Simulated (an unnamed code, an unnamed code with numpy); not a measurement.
# Zn2SeS: doping and the phonons, part 2 of 2

Does heavy doping soften Zn2SeS? The cell was relaxed beforehand at this level; its volume lies 3.5 % under that of the starting entry.

unnamed code; DFT PBEsol+D4, scalar-relativistic, plane waves, PAW.

So far. Step 2 (Tighter thresholds): Little changed from the start: no atom moved by 0.005 Å and no cell edge by 0.1 %. The relaxed cell has a = 3.861, c = 5.460 Å (conventional setting).

### 7. Ground state, charge -0.04 e/cell

input.yaml reads:

```yaml
crystal:
  lattice:
    - [3.8613663361, 0.0, 0.0]
    - [0.0, 3.8613663361, 0.0]
    - [0.0, 0.0, 5.4597651621]
  atoms:
    - { symbol: Zn, position: [0.5, 0.0, 0.7635396844] }
    - { symbol: Zn, position: [0.0, 0.5, 0.2364603156] }
    - { symbol: Se, position: [0.0, 0.0, 0.5] }
    - { symbol: S, position: [0.5, 0.5, 0.0] }
total_charge: -0.04
kpoints:
  mp_grid: { grid: [10, 10, 6] }
hamiltonian:
  xc: pbesol
  dispersion: d4
scf:
  occupations: { method: fermi_dirac, width: 0.05 }
  n_extra_bands: 10
output:
  forces: true
  stress: true
  eigenvalues: true
  populations: true
```

The run is started by

```bash
> dft run input.yaml --threads 4 --pin off --max-ram 8192MiB --backend cpu --events-out ev --progress --plain --runs-dir out
```

Numbers of over 12 decimals in the logs are rounded to 6 here.

The log of the run:

```text
[...]
Crystal: 4 atoms, lattice volume = 81.406 Å³
Basis set: ecut = 420 eV, 1611 PW (Γ), exchange–correlation on 54×54×80 points (8 copies of the dense FFT grid, shifted against one another)
Bands: 34, of which v1, the nominal top of the filled ones, is band 23 counted from 1 (22 counted from 0)
Symmetry: 8 space group operations
[...]
k-points: 84 of 600 (time reversal used)
[...]
k-point 2: bands = [... 19 lower, 4.7960, 4.9973, 6.1322, 6.1322, 10.0737, 10.5306, 10.8259, 11.6750, ... 7 higher]
  k-point 83: bands = [... 19 lower, 3.7137, 3.8362, 3.8362, 3.9094, 12.1593, 12.2650, 12.6630, 12.6630, ... 7 higher]
--- Löwdin populations: 4 sites ---
  site symbol       q [e]
     0     Zn     10.7482
     1     Zn     10.7482
     2     Se     17.0574
     3      S      7.0662
  spilling = 0.009125 (of n_electrons = 46.040000)
[key lines of the parts left out:]
SCF converged after 8 iterations
Free energy (F): -12874.235906 eV
Fermi energy:    9.357986 eV
P = ⅓ Tr σ = 0.3613 GPa (3.613 kbar)
```

Elapsed: 13 s, on 4 threads of Arm Neoverse N1, shared host; peak memory 0.55 GiB; 49 s of CPU time.

### 8. Phonons, charge -0.04 e/cell

input.yaml: that of step 7 with these lines changed.

```diff
@@ -20,5 +20,4 @@
 output:
-  forces: true
-  stress: true
   eigenvalues: true
-  populations: true
+phonons:
+  method: dfpt
```

The log of the run:

```text
[...]
Crystal: 4 atoms, lattice volume = 81.406 Å³
Basis set: ecut = 420 eV, 1611 PW (Γ), exchange–correlation on 54×54×80 points (8 copies of the dense FFT grid, shifted against one another)
Bands: 34, of which v1, the nominal top of the filled ones, is band 23 counted from 1 (22 counted from 0)
Symmetry: 8 space group operations
k-points: 144 of 600 (irreducible under 4 space group operations, time reversal used)
[...]
k-point 2: bands = [... 19 lower, 4.7959, 4.9972, 6.1321, 6.1321, 10.0736, 10.5305, 10.8259, 11.6749, ... 7 higher]
  k-point 143: bands = [... 19 lower, 3.7136, 3.8361, 3.8361, 3.9093, 12.1591, 12.2649, 12.6629, 12.6629, ... 7 higher]
[...]
ASR residual: 2.775e-5 → 0.000e0 eV/Å²; symmetrization residual: 8.063e-6 eV/Å²
[...]
ASR residual per site (eV/Å²): 1.97e-5 1.97e-5 2.60e-5 2.78e-5
[...]
[key lines of the parts left out:]
SCF converged after 12 iterations
Free energy (F): -12874.235906 eV
Fermi energy:    9.357891 eV
```

Run time: 2.3 min. Hardware: 4 threads; peak memory 1.5 GiB.

### 9. Self-consistent run, charge 0 e/cell

input.yaml: that of step 8 with these lines changed.

```diff
@@ -10,3 +10,2 @@
     - { symbol: S, position: [0.5, 0.5, 0.0] }
-total_charge: -0.04
 kpoints:
@@ -20,4 +19,5 @@
 output:
+  forces: true
+  stress: true
   eigenvalues: true
-phonons:
-  method: dfpt
+  populations: true
```

The log of the run:

```text
[...]
Crystal: 4 atoms, lattice volume = 81.406 Å³
Basis set: ecut = 420 eV, 1611 PW (Γ), exchange–correlation on 54×54×80 points (8 copies of the dense FFT grid, shifted against one another)
Bands: 33, of which v1, the nominal top of the filled ones, is band 23 counted from 1 (22 counted from 0)
Symmetry: 8 space group operations
[...]
k-points: 84 of 600 (time reversal used)
[...]
k-point 2: bands = [... 19 lower, 4.7942, 4.9993, 6.1386, 6.1386, 10.0794, 10.5460, 10.8302, 11.6899, ... 6 higher]
  k-point 83: bands = [... 19 lower, 3.7160, 3.8424, 3.8424, 3.9169, 12.1792, 12.2740, 12.6660, 12.6660, ... 6 higher]
--- Löwdin populations: 4 sites ---
  site symbol       q [e]
     0     Zn     10.7374
     1     Zn     10.7374
     2     Se     17.0503
     3      S      7.0599
  spilling = 0.009021 (of n_electrons = 46.000000)
[key lines of the parts left out:]
SCF converged after 8 iterations
Free energy (F): -12874.598207 eV
Fermi energy:    7.684223 eV
P = ⅓ Tr σ = -0.0031 GPa (-0.031 kbar)
```

The job ended after 12 s (4 threads; peak memory 0.54 GiB; 46 s of CPU time).

At this level the gap is 1.62 eV on the k-mesh of the self-consistent run, which can miss the band edges.

### 10. Phonons, charge 0 e/cell

input.yaml: that of step 9 with these lines changed.

```diff
@@ -19,5 +19,4 @@
 output:
-  forces: true
-  stress: true
   eigenvalues: true
-  populations: true
+phonons:
+  method: dfpt
```

The log of the run:

```text
[...]
Crystal: 4 atoms, lattice volume = 81.406 Å³
Basis set: ecut = 420 eV, 1611 PW (Γ), exchange–correlation on 54×54×80 points (8 copies of the dense FFT grid, shifted against one another)
Bands: 33, of which v1, the nominal top of the filled ones, is band 23 counted from 1 (22 counted from 0)
Symmetry: 8 space group operations
k-points: 144 of 600 (irreducible under 4 space group operations, time reversal used)
[...]
k-point 2: bands = [... 19 lower, 4.7942, 4.9992, 6.1386, 6.1386, 10.0794, 10.5460, 10.8302, 11.6899, ... 6 higher]
  k-point 143: bands = [... 19 lower, 3.7160, 3.8424, 3.8424, 3.9169, 12.1791, 12.2740, 12.6660, 12.6660, ... 6 higher]
[...]
ASR residual: 4.488e-5 → 0.000e0 eV/Å²; symmetrization residual: 5.661e-6 eV/Å²
[...]
ASR residual per site (eV/Å²): 4.32e-5 4.32e-5 2.60e-5 4.49e-5
[...]
[key lines of the parts left out:]
SCF converged after 11 iterations
Free energy (F): -12874.598207 eV
Fermi energy:    7.684196 eV
```

The job ended after 2.1 min (4 threads; peak memory 1.5 GiB).

### 11. Self-consistent run, charge 0.04 e/cell

input.yaml: that of step 10 with these lines changed.

```diff
@@ -10,2 +10,3 @@
     - { symbol: S, position: [0.5, 0.5, 0.0] }
+total_charge: 0.04
 kpoints:
@@ -19,4 +20,5 @@
 output:
+  forces: true
+  stress: true
   eigenvalues: true
-phonons:
-  method: dfpt
+  populations: true
```

The log of the run:

```text
[...]
Crystal: 4 atoms, lattice volume = 81.406 Å³
Basis set: ecut = 420 eV, 1611 PW (Γ), exchange–correlation on 54×54×80 points (8 copies of the dense FFT grid, shifted against one another)
Bands: 33, of which v1, the nominal top of the filled ones, is band 23 counted from 1 (22 counted from 0)
Symmetry: 8 space group operations
[...]
k-points: 84 of 600 (time reversal used)
[...]
k-point 2: bands = [... 19 lower, 4.7904, 4.9941, 6.1274, 6.1274, 10.0876, 10.5458, 10.8360, 11.6925, ... 6 higher]
  k-point 83: bands = [... 19 lower, 3.7174, 3.8377, 3.8377, 3.9145, 12.1844, 12.2807, 12.6620, 12.6620, ... 6 higher]
--- Löwdin populations: 4 sites ---
  site symbol       q [e]
     0     Zn     10.7345
     1     Zn     10.7345
     2     Se     17.0315
     3      S      7.0480
  spilling = 0.008954 (of n_electrons = 45.960000)
[key lines of the parts left out:]
SCF converged after 9 iterations
Free energy (F): -12874.868667 eV
Fermi energy:    6.716160 eV
P = ⅓ Tr σ = -0.0895 GPa (-0.895 kbar)
```

Elapsed: 13 s, on 4 threads; peak memory 0.54 GiB; 49 s of CPU time.

### 12. Phonons, charge 0.04 e/cell

input.yaml: that of step 11 with these lines changed.

```diff
@@ -20,5 +20,4 @@
 output:
-  forces: true
-  stress: true
   eigenvalues: true
-  populations: true
+phonons:
+  method: dfpt
```

The log of the run:

```text
[...]
Crystal: 4 atoms, lattice volume = 81.406 Å³
Basis set: ecut = 420 eV, 1611 PW (Γ), exchange–correlation on 54×54×80 points (8 copies of the dense FFT grid, shifted against one another)
Bands: 33, of which v1, the nominal top of the filled ones, is band 23 counted from 1 (22 counted from 0)
Symmetry: 8 space group operations
k-points: 144 of 600 (irreducible under 4 space group operations, time reversal used)
[...]
k-point 2: bands = [... 19 lower, 4.7903, 4.9941, 6.1275, 6.1275, 10.0875, 10.5459, 10.8360, 11.6926, ... 6 higher]
  k-point 143: bands = [... 19 lower, 3.7174, 3.8378, 3.8378, 3.9144, 12.1845, 12.2807, 12.6621, 12.6621, ... 6 higher]
[...]
ASR residual: 2.771e-5 → 0.000e0 eV/Å²; symmetrization residual: 6.315e-6 eV/Å²
[...]
ASR residual per site (eV/Å²): 2.03e-5 2.03e-5 2.77e-5 2.53e-5
[...]
[key lines of the parts left out:]
SCF converged after 13 iterations
Free energy (F): -12874.868667 eV
Fermi energy:    6.716209 eV
```

Run time: 2.2 min. Hardware: 4 threads; peak memory 1.5 GiB; 8.5 min of CPU time.

### 13. Ground state, charge 0.16 e/cell

input.yaml: that of step 12 with these lines changed.

```diff
@@ -10,3 +10,3 @@
     - { symbol: S, position: [0.5, 0.5, 0.0] }
-total_charge: 0.04
+total_charge: 0.16
 kpoints:
@@ -20,4 +20,5 @@
 output:
+  forces: true
+  stress: true
   eigenvalues: true
-phonons:
-  method: dfpt
+  populations: true
```

The log of the run:

```text
[...]
Crystal: 4 atoms, lattice volume = 81.406 Å³
Basis set: ecut = 420 eV, 1611 PW (Γ), exchange–correlation on 54×54×80 points (8 copies of the dense FFT grid, shifted against one another)
Bands: 33, of which v1, the nominal top of the filled ones, is band 23 counted from 1 (22 counted from 0)
Symmetry: 8 space group operations
[...]
k-points: 84 of 600 (time reversal used)
[...]
k-point 2: bands = [... 19 lower, 4.7794, 4.9776, 6.0968, 6.0968, 10.1111, 10.5468, 10.8530, 11.7030, ... 6 higher]
  k-point 83: bands = [... 19 lower, 3.7188, 3.8259, 3.8259, 3.9061, 12.2012, 12.3009, 12.6511, 12.6511, ... 6 higher]
--- Löwdin populations: 4 sites ---
  site symbol       q [e]
     0     Zn     10.7259
     1     Zn     10.7259
     2     Se     16.9758
     3      S      7.0114
  spilling = 0.008748 (of n_electrons = 45.840000)
[key lines of the parts left out:]
SCF converged after 7 iterations
Free energy (F): -12875.656154 eV
Fermi energy:    6.506501 eV
P = ⅓ Tr σ = -0.3020 GPa (-3.020 kbar)
```

The job ended after 12 s (4 threads; peak memory 0.54 GiB).

### 14. Phonons, charge 0.16 e/cell

input.yaml: that of step 13 with these lines changed.

```diff
@@ -20,5 +20,4 @@
 output:
-  forces: true
-  stress: true
   eigenvalues: true
-  populations: true
+phonons:
+  method: dfpt
```

The log of the run:

```text
[...]
Crystal: 4 atoms, lattice volume = 81.406 Å³
Basis set: ecut = 420 eV, 1611 PW (Γ), exchange–correlation on 54×54×80 points (8 copies of the dense FFT grid, shifted against one another)
Bands: 33, of which v1, the nominal top of the filled ones, is band 23 counted from 1 (22 counted from 0)
Symmetry: 8 space group operations
k-points: 144 of 600 (irreducible under 4 space group operations, time reversal used)
[...]
k-point 2: bands = [... 19 lower, 4.7794, 4.9775, 6.0967, 6.0967, 10.1111, 10.5468, 10.8529, 11.7030, ... 6 higher]
  k-point 143: bands = [... 19 lower, 3.7188, 3.8259, 3.8259, 3.9061, 12.2012, 12.3009, 12.6511, 12.6511, ... 6 higher]
[...]
ASR residual: 3.313e-5 → 0.000e0 eV/Å²; symmetrization residual: 7.143e-6 eV/Å²
[...]
ASR residual per site (eV/Å²): 1.75e-5 1.75e-5 2.19e-5 3.31e-5
[...]
[key lines of the parts left out:]
SCF converged after 10 iterations
Free energy (F): -12875.656154 eV
Fermi energy:    6.506462 eV
```

Run time: 2.2 min. Hardware: 4 threads; peak memory 1.5 GiB.

### 15. Ground state, charge 0.4 e/cell

input.yaml: that of step 14 with these lines changed.

```diff
@@ -10,3 +10,3 @@
     - { symbol: S, position: [0.5, 0.5, 0.0] }
-total_charge: 0.16
+total_charge: 0.4
 kpoints:
@@ -20,4 +20,5 @@
 output:
+  forces: true
+  stress: true
   eigenvalues: true
-phonons:
-  method: dfpt
+  populations: true
```

The log of the run:

```text
[...]
Crystal: 4 atoms, lattice volume = 81.406 Å³
Basis set: ecut = 420 eV, 1611 PW (Γ), exchange–correlation on 54×54×80 points (8 copies of the dense FFT grid, shifted against one another)
Bands: 33, of which v1, the nominal top of the filled ones, is band 23 counted from 1 (22 counted from 0)
Symmetry: 8 space group operations
[...]
k-points: 84 of 600 (time reversal used)
[...]
k-point 2: bands = [... 19 lower, 4.7591, 4.9441, 6.0386, 6.0386, 10.1561, 10.5516, 10.8867, 11.7269, ... 6 higher]
  k-point 83: bands = [... 19 lower, 3.7189, 3.8050, 3.8050, 3.8883, 12.2354, 12.3429, 12.6306, 12.6306, ... 6 higher]
--- Löwdin populations: 4 sites ---
  site symbol       q [e]
     0     Zn     10.7088
     1     Zn     10.7088
     2     Se     16.8646
     3      S      6.9376
  spilling = 0.008335 (of n_electrons = 45.600000)
[key lines of the parts left out:]
SCF converged after 8 iterations
Free energy (F): -12877.172907 eV
Fermi energy:    6.238671 eV
P = ⅓ Tr σ = -0.5851 GPa (-5.851 kbar)
```

Elapsed: 13 s, on 4 threads; peak memory 0.55 GiB.

### 16. Phonons, charge 0.4 e/cell

input.yaml: that of step 15 with these lines changed.

```diff
@@ -20,5 +20,4 @@
 output:
-  forces: true
-  stress: true
   eigenvalues: true
-  populations: true
+phonons:
+  method: dfpt
```

The log of the run:

```text
[...]
Crystal: 4 atoms, lattice volume = 81.406 Å³
Basis set: ecut = 420 eV, 1611 PW (Γ), exchange–correlation on 54×54×80 points (8 copies of the dense FFT grid, shifted against one another)
Bands: 33, of which v1, the nominal top of the filled ones, is band 23 counted from 1 (22 counted from 0)
Symmetry: 8 space group operations
k-points: 144 of 600 (irreducible under 4 space group operations, time reversal used)
[...]
k-point 2: bands = [... 19 lower, 4.7591, 4.9442, 6.0387, 6.0387, 10.1561, 10.5516, 10.8866, 11.7269, ... 6 higher]
  k-point 143: bands = [... 19 lower, 3.7189, 3.8050, 3.8050, 3.8883, 12.2354, 12.3429, 12.6306, 12.6306, ... 6 higher]
[...]
ASR residual: 8.797e-5 → 0.000e0 eV/Å²; symmetrization residual: 6.722e-6 eV/Å²
[...]
ASR residual per site (eV/Å²): 8.80e-5 8.80e-5 3.95e-5 3.29e-5
[...]
[key lines of the parts left out:]
SCF converged after 11 iterations
Free energy (F): -12877.172907 eV
Fermi energy:    6.238703 eV
```

Wall time 2.2 min (4 threads); peak memory 1.5 GiB.

### 17. The series

This step: DFT PBEsol+D4, scalar-relativistic, plane waves, PAW (unnamed code with numpy post-processing).

At the cell of the ground state; adiabatic phonons, no LO-TO term. Series, by row:

| cell charge x on a uniform background (positive: holes) (e/cell) | carriers (cm^-3) | pressure change (GPa) | gap between the band sets (eV) | Fermi level - valence top (eV) | largest force component (eV/Å) | highest Γ mode (cm⁻¹) | lowest optical Γ mode (cm⁻¹) | lowest mode off Γ (cm⁻¹) |
| --- | --- | --- | --- | --- | --- | --- | --- | --- |
| -0.4 | 4.91e21 | 2.129 | 1.591 | 3.186 | 0.2309 | 287.6 | 60.9 | - |
| -0.16 | 1.97e21 | 1.125 | 1.613 | 2.906 | 0.1245 | 293.1 | 71.1 | - |
| -0.04 | 4.91e20 | 0.363 | 1.621 | 2.532 | 0.0287 | 295.3 | 75.1 | - |
| 0 | 0 | -0.001 | 1.624 | - | 0 | 295.3 | 76.4 | - |
| 0.04 | 4.91e20 | -0.087 | 1.641 | -0.1005 | 0.0147 | 295.1 | 77 | - |
| 0.16 | 1.97e21 | -0.3 | 1.687 | -0.2757 | 0.0575 | 295.1 | 77.9 | - |
| 0.4 | 4.91e21 | -0.583 | 1.777 | -0.4784 | 0.1446 | 292.9 | 77.7 | - |

Table of frequency by cell charge x on a uniform background (positive: holes):

| cell charge x on a uniform background (positive: holes) (e/cell) | highest Γ mode (cm⁻¹) | lowest optical Γ mode (cm⁻¹) |
| --- | --- | --- |
| -0.400 | 288 | 60.9 |
| -0.160 | 293 | 71.1 |
| -0.040 | 295 | 75.1 |
| 0.000 | 295 | 76.4 |
| 0.040 | 295 | 77 |
| 0.160 | 295 | 77.9 |
| 0.400 | 293 | 77.7 |

### 18. What came out

| Property | Result |
| --- | --- |
| cell charge x on a uniform background (positive: holes) (e/cell), first and last | -0.4 and 0.4 |
| pressure change (GPa), first and last | 2.129 and -0.583 |
| gap between the band sets (eV), first and last | 1.591 and 1.777 |
| Fermi level - valence top (eV), first and last | 3.186 and -0.4784 |
| largest force component (eV/Å), first and last | 0.2309 and 0.1446 |
| highest Γ mode (cm⁻¹), first and last | 287.6 and 292.9 |
| lowest optical Γ mode (cm⁻¹), first and last | 60.9 and 77.7 |

What this shows: With electrons at 4.9e21 cm⁻³ the highest zone-centre frequency falls by 2.6 %. With holes at 4.9e21 cm⁻³ the highest zone-centre frequency falls by 0.8 %. The highest zone-centre frequency goes from 295 to 293 cm⁻¹ at the last point. Frequencies are ranked by size, not followed by pattern, so where modes cross a single mode can soften far more than these figures show. In the members of the series only the zone centre was solved for the phonons. The ions stay at the places of the neutral crystal. The added charge is neutralised by a uniform background, so no dopant atoms are present, and the pressure of such a cell depends on that convention. Spin–orbit coupling is left out, which can shift and split bands of the heavier elements. In the phonons the dispersion term enters with its coefficients frozen at the resting geometry.

[Launcher and loader lines and one remark on files are left out of these logs.]

[Logs are printed without paths, hosts, clocks, repeated set-up lines and the standing remarks that a program may print on its own settings, such as how far it seeks lower states.]

[Hosts, paths, dates, database ids (printed as entryN), source tags and the programs' standing remarks are cut or masked in the printed files.]
